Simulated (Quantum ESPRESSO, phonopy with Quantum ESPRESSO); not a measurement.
# PmS (Fm-3m): two roads to the force constants

Aim: phonons of PmS (Fm-3m) by perturbation theory and by displaced supercells.

Calculated with Quantum ESPRESSO 7.5; DFT PBE, scalar-relativistic, plane waves, PseudoDojo norm-conserving, 4f in core pseudopotentials.

### 1. The structure

Symmetry: Fm-3m, No. 225, cubic system. Conventional cell: a = 5.697 Å, b = 5.697 Å, c = 5.697 Å, α = 90.00°, β = 90.00°, γ = 90.00°. Pm has 6 S at 2.85 Å nearest. S has 6 Pm at 2.85 Å nearest. Farther neighbours and most contacts between anions are not listed.

Coordinates:

```cif
data_structure
_symmetry_space_group_name_H-M 'Fm-3m'
_symmetry_Int_Tables_number 225
_cell_length_a 5.6970
_cell_length_b 5.6970
_cell_length_c 5.6970
_cell_angle_alpha 90.000
_cell_angle_beta 90.000
_cell_angle_gamma 90.000
_cell_volume 184.90
loop_
_atom_site_label
_atom_site_type_symbol
_atom_site_symmetry_multiplicity
_atom_site_Wyckoff_symbol
_atom_site_fract_x
_atom_site_fract_y
_atom_site_fract_z
_atom_site_occupancy
Pm1 Pm 4 a 0.00000 0.00000 0.00000 1
S1 S 4 b 0.00000 0.50000 0.00000 1
```

### 2. A probe with smearing

Before anything dear is run, a loose run with smearing shows whether this is a metal and how far the cell is from rest.

File probe.in:

```
&CONTROL
  calculation = 'scf'
  prefix      = 'x'
  outdir      = './tmp'
  pseudo_dir  = './pseudo'
  tprnfor     = .true.
  tstress     = .true.
  verbosity   = 'high'
/
&SYSTEM
  ibrav       = 2
  celldm(1)   = 10.76568016
  nat         = 2
  ntyp        = 2
  ecutwfc     = 44.0
  occupations = 'smearing'
  smearing    = 'gaussian'
  degauss     = 0.01
/
&ELECTRONS
  conv_thr         = 1.0d-07
  mixing_beta      = 0.7
  electron_maxstep = 100
/
ATOMIC_SPECIES
 Pm    144.9128  Pm.upf
 S      32.0600  S.upf
ATOMIC_POSITIONS crystal
 Pm     0.000000000   0.000000000   0.000000000
 S      0.500000000   0.500000000   0.500000000
K_POINTS automatic
 6 6 6 0 0 0
```

Launch:

```console
> OMP_NUM_THREADS=1 mpirun -n 4 pw.x -nk 4 -in probe.in > probe.out
```

The log of the run:

```text
[banners, grids, parts of the stress and lines that vanish by symmetry left out]
Program PWSCF v.7.5
     bravais-lattice index     =            2
     lattice parameter (alat)  =      10.7657  a.u.
[...]
kinetic-energy cutoff     =      44.0000  Ry
     charge density cutoff     =     176.0000  Ry
     scf convergence threshold =      1.0E-07
[...]
Exchange-correlation= PBE
                           (   1   4   3   4   0   0   0)
[...]
48 Sym. Ops., with inversion, found
[...]
(     0          1          0      )
                  (     0          0          1      )
[...]
(  0.0000000  1.0000000  0.0000000 )
                  (  0.0000000  0.0000000  1.0000000 )
[...]
(     1          0         -1      )
                  (     0          0         -1      )
[...]
(  0.0000000 -1.0000000  0.0000000 )
[...]
(     0          1         -1      )
                  (     0          1          0      )
[...]
( -1.0000000  0.0000000  0.0000000 )
                  (  0.0000000  1.0000000  0.0000000 )
[...]
number of k points=    16  Gaussian smearing, width (Ry)=  0.0100
[...]
End of self-consistent calculation
[...]
the Fermi energy is    12.2871 ev
!    total energy              =    -100.40361123 Ry
[...]
convergence has been achieved in   8 iterations
[...]
atom    1 type  1   force =     0.00000000    0.00000000    0.00000000
     atom    2 type  2   force =    -0.00000000    0.00000000   -0.00000000
[...]
Total force =     0.000000     Total SCF correction =     0.000000
[...]
total   stress  (Ry/bohr**3)                   (kbar)     P=       -1.40
[...]
XML data file, charge density, pseudopotentials, collected wavefunctions

   JOB DONE.
```

Run time: 2.6 s. Hardware: 4 MPI ranks of Intel Xeon Platinum 8488C (Sapphire Rapids), shared host; 9.6 s of CPU time.

Read from the output:

```yaml
volume_per_atom: 23.11 Å³
pressure: -0.1400 GPa
gap_on_the_k_mesh: 0 eV
```

No gap opens on this mesh, so smearing is kept; the start stands at -0.14 GPa.

### 3. Relaxation

The harmonic expansion starts where the forces on the atoms vanish, and stress shifts the frequencies, so cell and atoms are relaxed with tight thresholds.

File relax.in:

```
&CONTROL
  calculation   = 'vc-relax'
  prefix        = 'x'
  outdir        = './tmp'
  pseudo_dir    = './pseudo'
  tprnfor       = .true.
  tstress       = .true.
  forc_conv_thr = 2.0d-05
  etot_conv_thr = 1.0d-07
  nstep         = 40
/
&SYSTEM
  ibrav       = 2
  celldm(1)   = 10.76568016
  nat         = 2
  ntyp        = 2
  ecutwfc     = 44.0
  occupations = 'smearing'
  smearing    = 'mv'
  degauss     = 0.02
/
&ELECTRONS
  conv_thr         = 1.0d-11
  mixing_beta      = 0.7
  electron_maxstep = 100
/
&IONS
/
&CELL
  press_conv_thr = 0.1
/
ATOMIC_SPECIES
 Pm    144.9128  Pm.upf
 S      32.0600  S.upf
ATOMIC_POSITIONS crystal
 Pm     0.000000000   0.000000000   0.000000000
 S      0.500000000   0.500000000   0.500000000
K_POINTS automatic
 10 10 10 0 0 0
```

Launch:

```console
> OMP_NUM_THREADS=1 mpirun -n 4 pw.x -nk 4 -in relax.in > relax.out
```

The log of the run:

```text
[banners, grids, parts of the stress and lines that vanish by symmetry left out]
[banner, memory and clock lines left out]
Program PWSCF v.7.5

[...]
kinetic-energy cutoff     =      44.0000  Ry
     charge density cutoff     =     176.0000  Ry
     scf convergence threshold =      1.0E-11
[...]
energy convergence thresh.=      1.0E-07
     force convergence thresh. =      2.0E-05
     press convergence thresh. =      1.0E-01
     Exchange-correlation= PBE
                           (   1   4   3   4   0   0   0)
[...]
48 Sym. Ops., with inversion, found
[...]
number of k points=    47  Marzari-Vanderbilt smearing, width (Ry)=  0.0200
[...]
End of self-consistent calculation
[...]
the Fermi energy is    12.2107 ev
!    total energy              =    -100.40121496 Ry
[...]
convergence has been achieved in  11 iterations
[...]
atom    1 type  1   force =     0.00000000    0.00000000    0.00000000
     atom    2 type  2   force =     0.00000000    0.00000000    0.00000000
     Total force =     0.000000     Total SCF correction =     0.000000
[...]
total   stress  (Ry/bohr**3)                   (kbar)     P=       -0.43
[...]
number of bfgs steps    =   0
[...]
CELL_PARAMETERS (alat= 10.76568016)
[...]
ATOMIC_POSITIONS (crystal)
Pm              -0.0000000000        0.0000000000       -0.0000000000
S                0.5000000000        0.5000000000        0.5000000000
[...]
New effective cutoffs (rho, wfc):  175.79   44.00
[...]
End of self-consistent calculation
[...]
the Fermi energy is    12.2135 ev
!    total energy              =    -100.40121512 Ry
[...]
convergence has been achieved in   3 iterations
[...]
atom    1 type  1   force =    -0.00000000   -0.00000000    0.00000000
     atom    2 type  2   force =     0.00000000    0.00000000   -0.00000000
     Total force =     0.000000     Total SCF correction =     0.000000
[...]
total   stress  (Ry/bohr**3)                   (kbar)     P=       -0.24
[...]
number of bfgs steps    =   1
[...]
CELL_PARAMETERS (alat= 10.76568016)
[...]
ATOMIC_POSITIONS (crystal)
Pm               0.0000000000       -0.0000000000       -0.0000000000
S                0.5000000000        0.5000000000        0.5000000000
[...]
New effective cutoffs (rho, wfc):  175.82   44.01
[...]
End of self-consistent calculation
[...]
the Fermi energy is    12.2167 ev
!    total energy              =    -100.40121518 Ry
[...]
convergence has been achieved in   5 iterations
[...]
atom    1 type  1   force =     0.00000000    0.00000000    0.00000000
     atom    2 type  2   force =    -0.00000000    0.00000000    0.00000000
     Total force =     0.000000     Total SCF correction =     0.000000
[...]
total   stress  (Ry/bohr**3)                   (kbar)     P=       -0.02
[...]
bfgs converged in   3 scf cycles and   2 bfgs steps
[...]
End of BFGS Geometry Optimization
     Final enthalpy           =    -100.4012151816 Ry
     File ./tmp/x.bfgs deleted, as requested
[...]
CELL_PARAMETERS (alat= 10.76568016)
[...]
ATOMIC_POSITIONS (crystal)
Pm               0.0000000000       -0.0000000000       -0.0000000000
S                0.5000000000        0.5000000000        0.5000000000
[...]
Final scf calculation at the relaxed structure.
[...]
kinetic-energy cutoff     =      44.0000  Ry
     charge density cutoff     =     176.0000  Ry
     scf convergence threshold =      1.0E-13
[...]
press convergence thresh. =      1.0E-01
     Exchange-correlation= PBE
                           (   1   4   3   4   0   0   0)
[...]
48 Sym. Ops., with inversion, found
[...]
number of k points=    47  Marzari-Vanderbilt smearing, width (Ry)=  0.0200
[...]
c_bands:  1 eigenvalues not converged
     c_bands:  1 eigenvalues not converged
     c_bands:  1 eigenvalues not converged
     c_bands:  1 eigenvalues not converged
     c_bands:  1 eigenvalues not converged
     c_bands:  2 eigenvalues not converged
     c_bands:  1 eigenvalues not converged
[...]
End of self-consistent calculation
[...]
the Fermi energy is    12.2167 ev
!    total energy              =    -100.40121443 Ry
[...]
convergence has been achieved in  12 iterations
[...]
atom    1 type  1   force =    -0.00000000   -0.00000000    0.00000000
     atom    2 type  2   force =    -0.00000000   -0.00000000   -0.00000000
     Total force =     0.000000     Total SCF correction =     0.000000
[...]
total   stress  (Ry/bohr**3)                   (kbar)     P=       -0.02
[...]
XML data file, charge density, pseudopotentials, collected wavefunctions
```

It took 14 s on 4 MPI ranks; 53 s of CPU time.

Little changed from the start: no atom moved by 0.005 Å and no cell edge by 0.1 %.

The last row of the table of steps is pw.x's closing run on a basis chosen anew for the final cell, so its energy can jump.

This step gave:

* volume per atom: 23.10 Å³
* pressure: -0.002 GPa

### 4. Ground state

The response is built on this ground state, so it is converged far tighter than an energy would need. Smearing stays on, as the first look found no gap above 0.3 eV.

File scf.in:

```
&CONTROL
  calculation = 'scf'
  prefix      = 'x'
  outdir      = './tmp'
  pseudo_dir  = './pseudo'
  tprnfor     = .true.
  tstress     = .true.
/
&SYSTEM
  ibrav       = 2
  celldm(1)   = 10.76403312
  nat         = 2
  ntyp        = 2
  ecutwfc     = 44.0
  occupations = 'smearing'
  smearing    = 'mv'
  degauss     = 0.02
/
&ELECTRONS
  conv_thr         = 1.0d-12
  mixing_beta      = 0.7
  electron_maxstep = 100
/
ATOMIC_SPECIES
 Pm    144.9128  Pm.upf
 S      32.0600  S.upf
ATOMIC_POSITIONS crystal
 Pm     0.000000000   0.000000000   0.000000000
 S      0.500000000   0.500000000   0.500000000
K_POINTS automatic
 10 10 10 0 0 0
```

Launch:

```console
> OMP_NUM_THREADS=1 mpirun -n 4 pw.x -nk 4 -in scf.in > scf.out
```

The log of the run:

```text
[banners, grids, parts of the stress and lines that vanish by symmetry left out]
[banner, memory and clock lines left out]
Program PWSCF v.7.5

[...]
kinetic-energy cutoff     =      44.0000  Ry
     charge density cutoff     =     176.0000  Ry
     scf convergence threshold =      1.0E-12
[...]
Exchange-correlation= PBE
                           (   1   4   3   4   0   0   0)
[...]
48 Sym. Ops., with inversion, found
[...]
number of k points=    47  Marzari-Vanderbilt smearing, width (Ry)=  0.0200
[...]
End of self-consistent calculation
[...]
the Fermi energy is    12.2167 ev
!    total energy              =    -100.40121443 Ry
[...]
convergence has been achieved in  12 iterations
[...]
atom    1 type  1   force =    -0.00000000    0.00000000   -0.00000000
     atom    2 type  2   force =     0.00000000   -0.00000000    0.00000000
     Total force =     0.000000     Total SCF correction =     0.000000
[...]
total   stress  (Ry/bohr**3)                   (kbar)     P=       -0.02
[...]
XML data file, charge density, pseudopotentials, collected wavefunctions
```

Run time: 5.8 s. Hardware: 4 MPI ranks; 22 s of CPU time.

The cell stands at -0.002 GPa, close enough for phonons.

[end of part 1 of 4]

[Host names and launcher messages were left out of these logs when they were recorded.]

[Logs are printed without paths, hosts, clocks, repeated set-up lines and the standing remarks that a program may print on its own settings, such as how far it seeks lower states.]

[Hosts, paths, dates, database ids (printed as entryN), source tags and the programs' standing remarks are cut or masked in the printed files.]
